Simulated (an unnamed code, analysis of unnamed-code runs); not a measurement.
# Charge state 0 of SiV (split vacancy) in C (Fd-3m), part 2 of 2

One charge state (0) of a complex in C (Fd-3m), run in a cell of 250 host atoms with 2 C taken out and 1 Si put in.

unnamed code; plane-wave PAW DFT, PBE; relaxation and single points of a defect supercell.

So far. Step 2 (Relaxation, PBE): Neighbours of the added atoms: Si249: C125 1.99, C133 1.99, C173 1.99 Å.

## Step 3: Levels and charges at this geometry

Level of this step: plane-wave PAW DFT, PBE; single point of a neutral defect supercell on the structure relaxed with PBE (unnamed code).

This run also reports how far each state near the gap is spread, and the spin density at the nuclei.

q0_M2.point/input.yaml reads:

```yaml
crystal:
  checkpoint: "../q0_M2.relax_smeared.run"
  host: checkpoint
basis:
  ecutwfc: 420
  xc_grid: 2
hamiltonian:
  xc: pbe
kpoints:
  mp_grid: { grid: [1, 1, 1] }
magnetization:
  spin_polarized: true
  initial_magnetization: 2
  spin_locking: { lock_magnetization: hard }
scf:
  occupations: { method: fermi_dirac, width: 0.01 }
  max_iter: 100
output:
  forces: true
  eigenvalues: true
  charged_corrections:
    epsilon: 5.85
    static_epsilon: 5.85
    defect_position: [0.425, 0.425, 0.425]
  eigenstates: { localisation: true }
  populations: true
  efg: {}
  band_densities: [{ bands: [v1, v1] }, { bands: [c1, c1] }]
  write_density: true
  write_potential: true
  volumetric_format: npy
checkpoint:
  read: "../q0_M2.relax_smeared.run"
  write: "../q0_M2.point.run"
  compress: false
  write_wavefunctions: false
  write_every: 100000
```

Started as:

```sh
$ dft run input.yaml --threads 4 --pin off --max-ram 18841MiB --backend cpu --events-out ev --progress --plain --runs-dir out
```

Numbers of over 12 decimals in the logs are rounded to 6 here.

Log:

```text
[...]
Warning: the atoms were moved onto the symmetric positions of the space group found under crystal.symmetry.tolerance 1.0e-5 (fractional; [...]
Warning: checkpoint.read: the run can stay near the saved state's solution: 109 site(s) moved relative to the saved geometry (max |Δs| = 8.330e-6 fractional); [...]
crystal.checkpoint: the structure is that of <dir>, a `relax` run, at its step 6: its result, under pbe at a charge of 0 e; 249 atoms read, 0 with a starting moment; crystal.structure_sha256 for this input is
[...]
Crystal: 249 atoms, lattice volume = 1423.720 Å³
Basis set: ecut = 420 eV, 27725 PW (Γ), exchange–correlation on 180×180×180 points (8 copies of the dense FFT grid, shifted against one another)
Bands: 748, of which v1, the nominal top of the filled ones, is band 498 counted from 1 (497 counted from 0)
Symmetry: 12 space group operations
[...]
k-points: 1
[...]
Starting moments: Σ|m| = 2 μB on 249 of 249 sites; this step starts from the density that it was given
[...]
SCF iter   1: F=—  HF=-62826.577340 eV  |F-HF|=—  |Δ(HF+E_count)|=         —  Δρ=1.65e-6 (↑1.64e-6 ↓1.65e-6)  dr2=4.23e-9  dr2_m=3.37e-8  M=2.000 μB ∫|m|=2.155 μB  β_m=0.30  ethr=5.04e-8  ⟨swp⟩=11.5  Hψ=12093  notcnv=0  defer=9
eigensolver tolerance schedule: the retry pair's looser diagonalisation over-reported the residual by 118663.03 of it (diagonalisation noise at an unbounded share of the residual, at the tolerance the schedule requests for it); [...]
[...]
SCF iter   2: F=—  HF=-62826.579694 eV  |F-HF|=—  |Δ(HF+E_count)|=   2.35e-3  Δρ=1.16e-6 (↑1.15e-6 ↓1.16e-6)  dr2=2.14e-9  dr2_m=1.65e-8  M=2.000 μB ∫|m|=2.155 μB  β_m=0.64  ethr=1.00e-12  ⟨swp⟩=19.0  Hψ=13657  notcnv=0
SCF iter   3: F=-62826.579694 eV  HF=-62826.579694 eV  |F-HF|=4.00e-10  |Δ(HF+E_count)|=   1.80e-8  Δρ=1.77e-7 (↑1.77e-7 ↓1.58e-7)  dr2=9.50e-10  dr2_m=4.26e-11  M=2.000 μB ∫|m|=2.155 μB  ethr=1.00e-12  ⟨swp⟩=6.0  Hψ=5944  notcnv=0
SCF 1 converged in 3 iterations: F = -62826.579694 eV  dr2 = 9.50e-10
[...]
SCF converged after 3 iterations
Magnetization: 2.0000 μB (499.0000 up, 497.0000 down)
Absolute magnetization: 2.1596 μB (∫|ρ↑−ρ↓|, with the PAW one-centre terms)
[...]
Per-site moments (μB) at R_I (Å): [(0.000316634, 0.637708), (7.58865283726207e-5, 0.637273), (0.000718549, 0.636832), [... 246 left out ...]
Free energy (F): -62826.579694 eV
[...]
Internal energy: -62826.579694 eV  (E = F + TS)
E sigma→0 (E₀):  -62826.579694 eV
Fermi energy:    13.934577 (↑ 15.577477, ↓ 13.628033) eV
[...]
--- Forces (eV/Å), atoms counted from 1 ---
  atom   1  C      0.00019747     0.00019747     0.00019747
  atom   2  C     -0.00009538    -0.00009538    -0.00009538
  [... 73 atoms left out ...]
  atom  76  C      0.00303303    -0.00030131    -0.00030131
  [... 8 atoms left out ...]
  atom  85  C      0.00001769     0.00006388     0.00109299
  [... 30 atoms left out ...]
  atom 116  C     -0.00030131     0.00303303    -0.00030131
  [... 7 atoms left out ...]
  atom 124  C     -0.00030131    -0.00030131     0.00303303
  atom 125  C      0.00030131     0.00030131    -0.00303303
  [... 5 atoms left out ...]
  atom 131  C      0.00109299     0.00006388     0.00001769
  [... 1 atom left out ...]
  atom 133  C      0.00030131    -0.00303303     0.00030131
  [... 37 atoms left out ...]
  atom 171  C      0.00006388     0.00109299     0.00001769
  [... 1 atom left out ...]
  atom 173  C     -0.00303303     0.00030131     0.00030131
  [... 75 atoms left out ...]
  atom 249  Si     0.00000000     0.00000000     0.00000000
  max |Σ_I F_I| component: 3.36e-18 eV/Å
--- PAW observables at the nuclei: V_zz in 10²¹ V/m², potentials from the cell's mean, atoms counted from 1 ---
  [... 150 lines on atoms farther from the defect left out ...]
  atom  76  C  V_zz =    -1.507976   η = 0.1213   by run symmetry: allowed
            electrostatic potential = -420.011149 V   contact ρ = 866.602020 e/Å³   contact ρ_s (e/Å³): all electrons +0.359742, valence +0.487351
  [... 16 lines on atoms farther from the defect left out ...]
  atom  85  C  V_zz =    +0.331558   η = 0.5243   by run symmetry: allowed
[...]
atom 116  C  V_zz =    -1.507976   η = 0.1213   by run symmetry: allowed
[...]
atom 124  C  V_zz =    -1.507976   η = 0.1213   by run symmetry: allowed
[...]
atom 125  C  V_zz =    -1.507976   η = 0.1213   by run symmetry: allowed
[...]
atom 131  C  V_zz =    +0.331558   η = 0.5243   by run symmetry: allowed
[...]
atom 133  C  V_zz =    -1.507976   η = 0.1213   by run symmetry: allowed
[...]
atom 171  C  V_zz =    +0.331558   η = 0.5243   by run symmetry: allowed
[...]
atom 173  C  V_zz =    -1.507976   η = 0.1213   by run symmetry: allowed
[...]
atom 249  Si V_zz =    +1.176413   η = 0.0000   by run symmetry: allowed
[...]
--- Band table (eV) ---
[...]
--- Löwdin populations: 249 sites ---
  site symbol       q [e]    m [muB]
     0      C      3.9861     0.0005
     1      C      3.9862     0.0000
  [... 73 atoms left out ...]
    75      C      4.1811     0.2139
  [... 8 atoms left out ...]
    84      C      3.9785     0.0048
  [... 30 atoms left out ...]
   115      C      4.1811     0.2139
  [... 7 atoms left out ...]
   123      C      4.1811     0.2139
   124      C      4.1811     0.2139
  [... 5 atoms left out ...]
   130      C      3.9785     0.0048
  [... 1 atom left out ...]
   132      C      4.1811     0.2139
  [... 37 atoms left out ...]
   170      C      3.9785     0.0048
  [... 1 atom left out ...]
   172      C      4.1811     0.2139
  [... 75 atoms left out ...]
   248     Si      3.0823    -0.0613
  spilling = 0.003532 (of n_electrons = 996.000000)
--- Band densities, each state counted as filled ---
  window                                       electrons  max residual (eV)  cut levels
  bands: [v1, v1]                    1.000000 + 1.000000             5.4e-5           2
  bands: [c1, c1]                    1.000000 + 1.000000             5.4e-5           2
```

Wall time 2 min (4 threads of Arm Neoverse V2, shared host); peak memory 5 GiB; 7.7 min of CPU time.

From eigenstates.tsv, first k-point; energies on the run's zero. The participation number counts the atoms that a state is spread over, of 249; bands count from 0.

```csv
spin,band,energy (eV),occupation,participation,largest share on,share
down,491,11.934,1.00,133.5,C64,0.02
down,492,12.558,1.00,32.6,Si249,0.10
down,493,12.558,1.00,32.6,Si249,0.10
down,494,12.954,1.00,167.6,C116,0.03
down,495,12.954,1.00,167.6,C76,0.03
down,496,13.154,1.00,243.9,C68,0.00
down,497,14.109,0.00,17.4,C116,0.12
down,498,14.109,0.00,17.4,C76,0.15
down,499,17.404,0.00,237.3,C61,0.01
down,500,17.404,0.00,237.3,C2,0.01
down,501,17.420,0.00,232.9,C1,0.01
up,493,12.369,1.00,50.4,Si249,0.07
up,494,12.855,1.00,102.5,C116,0.04
up,495,12.855,1.00,102.5,C124,0.05
up,496,13.149,1.00,243.4,C68,0.00
up,497,13.760,1.00,27.1,C124,0.12
up,498,13.760,1.00,27.1,C76,0.10
up,499,17.396,0.00,237.6,C61,0.01
up,500,17.396,0.00,237.6,C45,0.01
up,501,17.412,0.00,233.4,C1,0.01
up,502,17.422,0.00,235.1,C46,0.01
up,503,17.422,0.00,235.1,C62,0.01
```

Under PBE at the zone centre alone, the highest filled state is spin up, spread over 27 of 249 atoms, and the lowest empty one, 0.35 eV above it, is spin down, spread over 17 of 249 atoms.

Löwdin populations of the atoms near the centre, and their excess over far atoms of the same element, which can also hold differences between inequivalent host sites (the log counts sites from 0):

```csv
atom,distance from the centre (Å),electrons,excess
Si249,0.00,3.082,-
C124,1.99,4.181,0.195
C76,1.99,4.181,0.195
C116,1.99,4.181,0.195
C133,1.99,4.181,0.195
C173,1.99,4.181,0.195
C125,1.99,4.181,0.195
C131,2.68,3.978,-0.007
```

The largest moments in the atoms' spheres: C125 0.10, C116 0.10, C76 0.10, C133 0.10, C173 0.10, C124 0.10 μB.

Isotropic hyperfine couplings from the contact spin densities (Fermi contact term with core polarisation, no dipolar part), the largest:

```csv
atom,isotope,distance from the centre (Å),contact spin density (e/Å³),A (MHz)
Si249,29Si,0.00,-0.742,48.9
C76,13C,1.99,0.360,30.0
C116,13C,1.99,0.360,30.0
C124,13C,1.99,0.360,30.0
C125,13C,1.99,0.360,30.0
C133,13C,1.99,0.360,30.0
C173,13C,1.99,0.360,30.0
C28,13C,4.10,0.0361,3.0
C36,13C,4.09,0.0361,3.0
C79,13C,4.10,0.0361,3.0
```

Spin density in the ac plane at fractional y = 0.425, through the centre, with atoms of C and Si within 0.45 Å of it.

Ten even steps from '0' (-0.01 e/Å³) to '9' (0.19 e/Å³), each cell a mean:
```
000000000000000000000000000000000000
000000000000000000000000000000000000
000000000000000000000000000000000000
000000000000000000000000000000000000
000000000000000000000000000000000000
000000011000001100000000000000000000
000000011000000100000000000000000000
000000000000100000000000000000000000
000111000000110000000000000000000000
000000000000035200000000000000000000
000000000000149830000000000000000000
000000110010013420000000000000000000
000100011485200100111000000000000000
000110000287310001356200001100000000
000000000012100000259600000100000000
000000000000001321012101100000000000
000000000000002684100001000000000000
000000000000000375100000000000000000
000000000000000001100000011100000000
000000000000000000110000000100000000
000000000000000000000011000000000000
000000000000000110000011100000000000
000000000000000000000000000000000000
000000000000000000000000000000000000
```
Columns run along a (12.6 Å), rows up along c (12.6 Å). Atoms in or near the plane, at fractional coordinates: C at (0.00, 0.00), C at (0.05, 0.05), C at (0.00, 0.20), C at (0.05, 0.25), C at (0.00, 0.40), C at (0.05, 0.45), C at (0.00, 0.60), C at (0.05, 0.65), C at (0.00, 0.80), C at (0.05, 0.85), C at (0.20, 0.00), C at (0.25, 0.05), C at (0.20, 0.20), C at (0.25, 0.25) and more.

Valence density in the ac plane at fractional y = 0.425, through the centre, with atoms of C and Si within 0.45 Å of it. It is the smooth field of the valence electrons, not physical close to the nuclei.

Ten even steps from '0' (0.1 e/Å³) to '9' (1.8 e/Å³), each cell a mean:
```
973223798421369852136896322589732247
784100368510026862001586300148731013
698421258852114896211379631136973112
799976679997656899865689986567999766
986568998656799975679997667999765689
973113698311258842125895211489631137
785100268520025862001487310137841003
698632359963225896312379742136985223
899987789998767999876789987678999777
975457998544689854569996446899754589
973102598311257631014795211379621126
685200268631123320001487310137841002
699742358974211111112479853236996323
898877888864320001245789887778988877
974335898421111101247986434799743469
873101378410001232113696210268730014
686310158731002564211378520137852002
699853358986434798633479964347997433
988788898877899987888899888889988888
974225898422479953347996433699742358
874101378410026852002596200158731014
697311258841014885211379621136973112
799864469996546899754579975457998544
987678999767899976789998778999877799
```
Columns run along a (12.6 Å), rows up along c (12.6 Å). Atoms in or near the plane, at fractional coordinates: C at (0.00, 0.00), C at (0.05, 0.05), C at (0.00, 0.20), C at (0.05, 0.25), C at (0.00, 0.40), C at (0.05, 0.45), C at (0.00, 0.60), C at (0.05, 0.65), C at (0.00, 0.80), C at (0.05, 0.85), C at (0.20, 0.00), C at (0.25, 0.05), C at (0.20, 0.20), C at (0.25, 0.25) and more.

Electrostatic potential energy in the ac plane at fractional y = 0.425, through the centre, with atoms of C and Si within 0.45 Å of it. With pseudopotentials it is smooth inside the atoms' cores, unlike the true potential.

Values in eV, 13 rows by 16 columns, each cell a mean:
```
-15  11   5 -18   8   9 -18   4  11 -15  -2  12  -8 -10  11  -1
-19 -14   8 -10 -23   8  -2 -29   6   4 -30   2   6 -26  -6   7
-20  -3 -13 -27  -5  -4 -33  -7   0 -34 -10   0 -29 -14  -2 -22
 -9   8  12  -8   3  13  -3   1  13   2  -5  12   6  -8  11   9
-19 -21  -6 -16 -28  -2 -11 -34  -1  -8 -31  -6  -8 -25 -14  -7
-19   9  -2 -23   8   4 -19   7   8 -26  -2   9 -19 -11   9 -10
-14  -6  11  -9 -11   6 -12   6  14   5 -21   8   9 -20   1  10
-19 -12 -11 -25  -6   7 -32 -32   6 -19 -18  -4 -25 -16  -8 -19
-11  10  10 -11   7  14   9  -2  10  -5  -3  13   0  -7  12   6
-19 -22   3 -10 -30   3  -1 -27   2   0 -32  -4   2 -27 -12   2
-22   4  -7 -30   3   1 -34  -2   4 -33  -9   4 -25 -15   4 -17
-10   2  12  -5  -4  13   1  -9  12   6 -12  10   9 -13   7  11
-18 -20  -9 -17 -24  -5 -18 -25  -4 -19 -24  -8 -17 -20 -14 -14
```
Columns run along a (12.6 Å; values clipped at the 3rd and 97th percentile), rows up along c (12.6 Å). Atoms in or near the plane, at fractional coordinates: C at (0.00, 0.00), C at (0.05, 0.05), C at (0.00, 0.20), C at (0.05, 0.25), C at (0.00, 0.40), C at (0.05, 0.45), C at (0.00, 0.60), C at (0.05, 0.65), C at (0.00, 0.80), C at (0.05, 0.85), C at (0.20, 0.00), C at (0.25, 0.05), C at (0.20, 0.20), C at (0.25, 0.25) and more.

From the caveats of place-levels on the PBE run of this state at the zone centre alone, each cut to its opening words:

- charge 0 (2 μB): its only k-point is the zone centre, where a defect's energies can be off by tenths of an eV or more
- charge 0 (2 μB): flagged: stability check not made

## Step 4: Summary of results

```
charge                                                                 : 0
total moment                                                           : 2.00 μB, locked in the input
energy gained in the first finished relaxation of this state as set up : 14.99 eV, from the start as set up
largest displacement from the places given at the start                : 0.11 Å
atoms nearest to the centre                                            : Si 0.00, C 1.99, C 1.99, C 1.99, C 1.99, C 1.99, C 1.99 Å
highest filled state at the first k-point                              : spin up, spread over 27 of 249 atoms
lowest empty state at the first k-point                                : 0.35 eV above it, spin down, spread over 17 of 249 atoms
largest contact hyperfine coupling                                     : 49 MHz (29Si, Si249)
```

In words: At charge 0 the cell relaxes by 14.99 eV from its start (a figure that depends in part on that start) in its first finished relaxation; after the last one (PBE) atoms stand up to 0.11 Å from the places given at the start; at the first k-point the highest filled state is spread over 27 of 249 atoms and the lowest empty one lies 0.35 eV above it. place-levels (PBE) holds charge 0 at 2 μB. The energy fell by 14.994 eV from the randomly displaced start; against the sites as typed, C124 ends farthest off, by 0.11 Å, once the mean shift is taken out. Limits: PBE makes the gap too small and tends to spread out bound carriers.

[Logs are printed without paths, hosts, clocks, repeated set-up lines and the standing remarks that a program may print on its own settings, such as how far it seeks lower states.]

[Hosts, paths, dates, database ids (printed as entryN), source tags and the programs' standing remarks are cut or masked in the printed files.]

[A defect's name tells the site on which it was built; relaxed atoms can leave that site.]

[For some hosts the program warned that the k-mesh of the response run may be too coarse for force constants and the static dielectric constant; such warnings are not shown here.]
